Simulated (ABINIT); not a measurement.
# SnSe2 (P-3m1): a self-consistent loop beyond G0W0, cycle by cycle, part 3 of 3

How far does self-consistency move the gap of SnSe2 (P-3m1)?

ABINIT 10.8.3; LDA and many-body steps on it, plane waves. Known limits of the many-body steps: not at the basis limit; mesh may overstate the screening; no spin-orbit coupling; coarse k mesh.

So far. Step 8 (evGW0, cycle 4): Against the cycle before, the gap moves by −0.001 eV. Step 11 (evGW, cycle 1): Against G0W0 in ABINIT (3×3×2 mesh, 140 bands, screening to 106.1 eV, Godby-Needs plasmon pole), the gap moves by +0.153 eV.

**13. Screening, 3×3×2 mesh, 140 bands, screening to 106.1 eV**

This step: RPA screening on LDA from quasiparticle energies, plane waves, norm-conserving pseudopotentials.

run.abi reads:

```
acell 3*1.0 Angstrom
rprim 
  3.810999999987 0.000000000003 0.000000000000
  -1.905499999996 3.300422813810 0.000000000000
  0.000000000000 0.000000000000 6.136000000000
ntypat 2
znucl 50 34
natom 3
typat 1 2 2
xred 
  0.000000000000 0.000000000000 0.000000000000
  0.333333333333 0.666666666667 0.249000000000
  0.666666666667 0.333333333333 0.751000000000
pp_dirpath "pseudos"
pseudos "Sn.upf, Se.upf"
ecut 48
ngkpt 3 3 2
nshiftk 1
shiftk 0 0 0
kptopt 1
chksymbreak 0
istwfk *1
occopt 1
irdwfk 1
optdriver 3
nband 140
ecuteps 3.9
inclvkb 2
awtr 1
symchi 1
irdqps 1
gwcalctyp 10
nqptdm 5
qptdm 
  0.3333333333 0.0000000000 0.0000000000
  0.3333333333 0.3333333333 0.0000000000
  0.0000000000 0.0000000000 0.5000000000
  0.3333333333 0.0000000000 0.5000000000
  0.3333333333 0.3333333333 0.5000000000
indata_prefix "in"
outdata_prefix "out"
tmpdata_prefix "tmp"
```

mrgscr.stdin reads:

```
2
merged
q0_SCR
out_SCR
1
```

Started as:

```bash
$ OMP_NUM_THREADS=1 mpirun -n 4 abinit run.abi > log; mrgscr < mrgscr.stdin
```

Numbers of over 12 decimals in the logs are rounded to 6 here.

The program printed:

```text
.Version 10.8.3 of ABINIT. v10.8.2 released Aug 2026.

 Symmetries : space group P-3 m 1 (#164); Bravais hP (primitive hexag.)
[... echo of the input left out ...]
== DATASET  1 ==================================================================
-   mpi_nproc: 4, omp_nthreads: 1 (-1 if OMP is not activated)

--- !DatasetInfo
iteration_state: {dtset: 1, }
dimensions: {natom: 3, nkpt: 6, mband: 140, nsppol: 1, nspinor: 1, nspden: 1, mpw: 8305, }
cutoff_energies: {ecut:  48.0, pawecutdg:  -1.0, }
[...]
q-point number  1        q = ( 0.333333, 0.000000, 0.000000) [r.l.u.]
--------------------------------------------------------------------------------
[... chi0 elements left out ...]
  Average fulfillment of the sum rule on Im[epsilon] for q-point    2 :     41.61  [%]

--------------------------------------------------------------------------------
  q-point number  2        q = ( 0.333333, 0.333333, 0.000000) [r.l.u.]
--------------------------------------------------------------------------------
[... chi0 elements left out ...]
  Average fulfillment of the sum rule on Im[epsilon] for q-point    3 :     40.00  [%]

 [... 3 further q-points ...]
```

It took 23 s on 4 MPI ranks of Arm Neoverse V2, shared host; peak memory 1.1 GiB.

Numbers from this step:

- plasma frequency: 35.36 eV
- plane waves in the screening matrix: 197

This screening reads the quasiparticle levels of the cycle before.

**14. evGW, cycle 2**

This step: evGW on LDA, plane waves, norm-conserving pseudopotentials.

Edit run.abi of step 13 so:

```diff
@@ -24,12 +24,10 @@
 irdwfk 1
-optdriver 3
+optdriver 4
 nband 140
-ecuteps 3.9
-inclvkb 2
-awtr 1
-symchi 1
-irdqps 1
 gwcalctyp 10
-nqptdm 5
-qptdm 
+ecutsigx 48
+symsigma 1
+nkptgw 6
+kptgw 
+  0.0000000000 0.0000000000 0.0000000000
   0.3333333333 0.0000000000 0.0000000000
@@ -39,2 +37,13 @@
   0.3333333333 0.3333333333 0.5000000000
+bdgw 
+  30 39
+  30 39
+  30 39
+  30 39
+  30 39
+  30 39
+ecuteps 3.9
+irdscr 1
+ppmodel 1
+irdqps 1
 indata_prefix "in"
```

Started as:

```bash
$ OMP_NUM_THREADS=1 mpirun -n 4 abinit run.abi > log
```

The program printed:

```text
.Version 10.8.3 of ABINIT. v10.8.2 released Aug 2026.

 Symmetries : space group P-3 m 1 (#164); Bravais hP (primitive hexag.)
[... echo of the input left out ...]
== DATASET  1 ==================================================================
-   mpi_nproc: 4, omp_nthreads: 1 (-1 if OMP is not activated)

--- !DatasetInfo
iteration_state: {dtset: 1, }
dimensions: {natom: 3, nkpt: 6, mband: 140, nsppol: 1, nspinor: 1, nspden: 1, mpw: 8305, }
cutoff_energies: {ecut:  48.0, pawecutdg:  -1.0, }
[...]
.  kptgw no:  4; Maximum DeltaE = (  -0.003   0.000) for band index:  1
.  kptgw no:  5; Maximum DeltaE = (  -0.004  -0.001) for band index:  2
.  kptgw no:  6; Maximum DeltaE = (  -0.017   0.001) for band index: 10

== END DATASET(S) ==============================================================
================================================================================

 -outvars: echo values of variables after computation  --------
           etotal      0.0000000000E+00
            nband         140
             nkpt           6
          spgroup         164
 [... the other variables as echoed above ...]

 Calculation completed.
```

Run time: 42 s. Hardware: 4 MPI ranks; peak memory 1.6 GiB; 2.8 min of CPU time.

Numbers from this step:

```yaml
quasiparticle_gap_on_the_mesh: 1.698 eV
gap_of_the_density_functional_on_the_mesh: 0.8757 eV
k_of_the_valence_top: 0, 0, 0
k_of_the_conduction_bottom: 0, 0, 0
least_direct_quasiparticle_gap_on_the_computed_points: 1.698 eV
```

Against the cycle before, the gap moves by +0.002 eV.

**15. The runs together**

Times are wall times on 4 MPI ranks of Arm Neoverse V2, shared host, good to a factor of about two. A run's time includes the screening step that it read.

```csv
run,mesh,bands,screening cutoff (eV),DFT gap (eV),gap on the mesh (eV),direct (eV),ε∞ used,time
G0W0,3×3×2,140,106.1,0.876,1.543,1.543,25.75,51 s
"evGW0, cycle 1",3×3×2,140,106.1,0.876,1.697,1.697,25.75,87 s
"evGW0, cycle 2",3×3×2,140,106.1,0.876,1.594,1.594,25.75,87 s
"evGW0, cycle 3",3×3×2,140,106.1,0.876,1.606,1.606,25.75,87 s
"evGW0, cycle 4",3×3×2,140,106.1,0.876,1.605,1.605,25.75,87 s
"evGW, cycle 1",3×3×2,140,106.1,0.876,1.696,1.696,19.02,91 s
"evGW, cycle 2",3×3×2,140,106.1,0.876,1.698,1.698,18.46,90 s
```

**16. Results**

| Quantity | Value |
| --- | --- |
| G0W0 | 1.543 eV |
| evGW0, cycle 1 | 1.697 eV |
| evGW0, cycle 2 | 1.594 eV |
| evGW0, cycle 3 | 1.606 eV |
| evGW0, cycle 4 | 1.605 eV |
| evGW, cycle 1 | 1.696 eV |
| evGW, cycle 2 | 1.698 eV |
| known limits | not at the basis limit; mesh may overstate the screening; no spin-orbit coupling; coarse k mesh |

Only the bands that the input lists are updated; the others, empty or deep, keep the functional's energies or take a rigid shift. The evGW loop starts from the last levels of evGW0, so its cycles and time come on top of those. evGW0 ends at 1.60 eV, +0.06 eV from G0W0, after 4 cycles that took 2.8 min beside the first screening; the last moved the gap by 0.001 eV. evGW ends at 1.70 eV, +0.16 eV from G0W0, after 2 cycles that took 3 min beside the first screening; the last moved the gap by 0.002 eV. The first cycle of evGW0 takes the full correction, without the factor Z, so it overshoots the one-shot value. Against experiment, by evGW, cycle 2: the gap of 1.70 eV lies +0.49 eV from the measured 1.21 ± 0.04 eV (electronic, 77.6 K, 2018); the gap of 1.70 eV lies +0.70 eV from the measured 1 eV (indirect, quoted 2018); the direct gap of 1.70 eV lies +0.49 eV from the measured 1.207 eV (exciton, 300 K, 2021). An exciton line or allowed optical edge lies below the quasiparticle gap by the binding energy; a forbidden edge can push the onset above it. These are gaps on the mesh, at modest bands and cutoff. The calculation has static nuclei and no excitons; a measured gap holds zero-point and thermal motion, which mostly lowers it. Bands and cutoff are finite, so the gap is not at the basis limit. The miss can reach some tenths of an eV and take either sign; the mesh is an error of its own. A denser mesh or path gives a starting gap of 0.60 eV: the GW mesh misses a band edge, so its gaps are not the fundamental one. The 3×3×2 mesh is coarse for this cell, which bears on the long-range parts of exchange and screening. For the LDA start: The RPA ε∞ on this mesh reaches over 25; with a narrow direct gap a coarse mesh can overstate it, and the correction is then too small. In the updated screening the q = 0 part is built from Kohn-Sham bands under a rigid shift, the other q from the quasiparticle levels. The many-body steps are scalar-relativistic: spin-orbit coupling is not in them.

[Paths, hosts, dates, memory and timing lines, banners, echoed tables and standing remarks are left out of the program output.]

[Logs are printed without paths, hosts, clocks, repeated set-up lines and the standing remarks that a program may print on its own settings, such as how far it seeks lower states.]

[Runs of the session that timed out or met a known fault of the program may be left out.]

[Hosts, paths, dates, database ids (printed as entryN), source tags and the programs' standing remarks are cut or masked in the printed files.]

[G0W0 gaps are taken among the corrected bands and points alone; a level outside them can change the order at an edge.]

[Where the unnamed code stands beside ABINIT at settings called matched, ABINIT's density can come from a denser mesh and the files from another edition; pairs whose starting gaps differed by over 0.03 eV were left out, so agreement reads better than it is.]
